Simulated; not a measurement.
## TiO2 (Anatase, I4_1/amd): free strain along a against strain, fitted and tested on a withheld row

System: TiO2 (Anatase, I4_1/amd), 4 O and 2 Ti in the cell. From the study “TiO2 (Anatase, I4_1/amd) under uniaxial strain along c”.

Method: DFT LDA, scalar-relativistic, plane waves, PAW; PAW set soft_1. Settings shared by all rows: cutoff 420 eV. The PAW files were made for PBE; the program adapts parts of them to the functional of the run, but their partial waves stay those of PBE, an approximation that was not tested in this session. Only the zone centre was solved, so an instability at another wavevector cannot show here.

Stress is positive in compression; energies are extrapolated to zero smearing, and E0 is that at rest; the edges not held and the atoms are relaxed in each cell.

Computed values, one withheld:

```csv
strain (%),free strain along a (%)
-4,1.111
-3,0.842
-2,0.567
-1,0.286
0,0.000
1,-0.293
2,-0.589
3,?
4,-1.190
```

**Question.** Fit the rows given and predict the free strain along a at strain = 3 %.

**Law.** A free edge answers a strain in proportion at first, so a cubic holds the ratio and its change. In symbols, y = c0 + c1 x + c2 x² + c3 x³, both in %, with free strain along a in %.

**Fit.** Least squares on 8 rows gives c0 = -9.5398e-4, c1 = -0.28942, c2 = -0.0024228 and c3 = 1.1337e-4.

```csv
strain (%),computed,fit,computed − fit
-4,1.111,1.1107,0.0003
-3,0.842,0.8424,-0.0004
-2,0.567,0.5673,-0.0003
-1,0.286,0.2859,0.0001
0,0.000,-0.0010,0.0010
1,-0.293,-0.2927,-0.0003
2,-0.589,-0.5886,-0.0004
4,-1.190,-1.1901,0.0001
```

At zero strain the ratio is −c1 = 0.289, the Poisson ratio for this pair of directions.

**Prediction.** At strain = 3 % the law predicts -0.8880 %. The computed value is -0.888 %, within one unit of its last digit of the prediction. The row lies between fitted rows, so this is an interpolation. The miss is of the size of the rounding of the printed values.

Wall times in the study that this comes from, which may hold more runs than are used here (LDA, TiO2, 6 atoms, cutoff 420 eV), all on 8 threads of Arm Neoverse N1, shared host:

| run | k-mesh | runs | wall time |
| --- | --- | --- | --- |
| cell relaxation | 10×10×10 | 1 | 26 s |
| cell relaxation | 12×12×12 | 9 | 9.4 to 34 s each |
| DFPT phonons | 12×12×12 | 9 | 8.3 to 10 min each |

[Logs are printed without paths, hosts, clocks, repeated set-up lines and the standing remarks that a program may print on its own settings, such as how far it seeks lower states.]

[Hosts, paths, dates, database ids (printed as entryN), source tags and the programs' standing remarks are cut or masked in the printed files.]
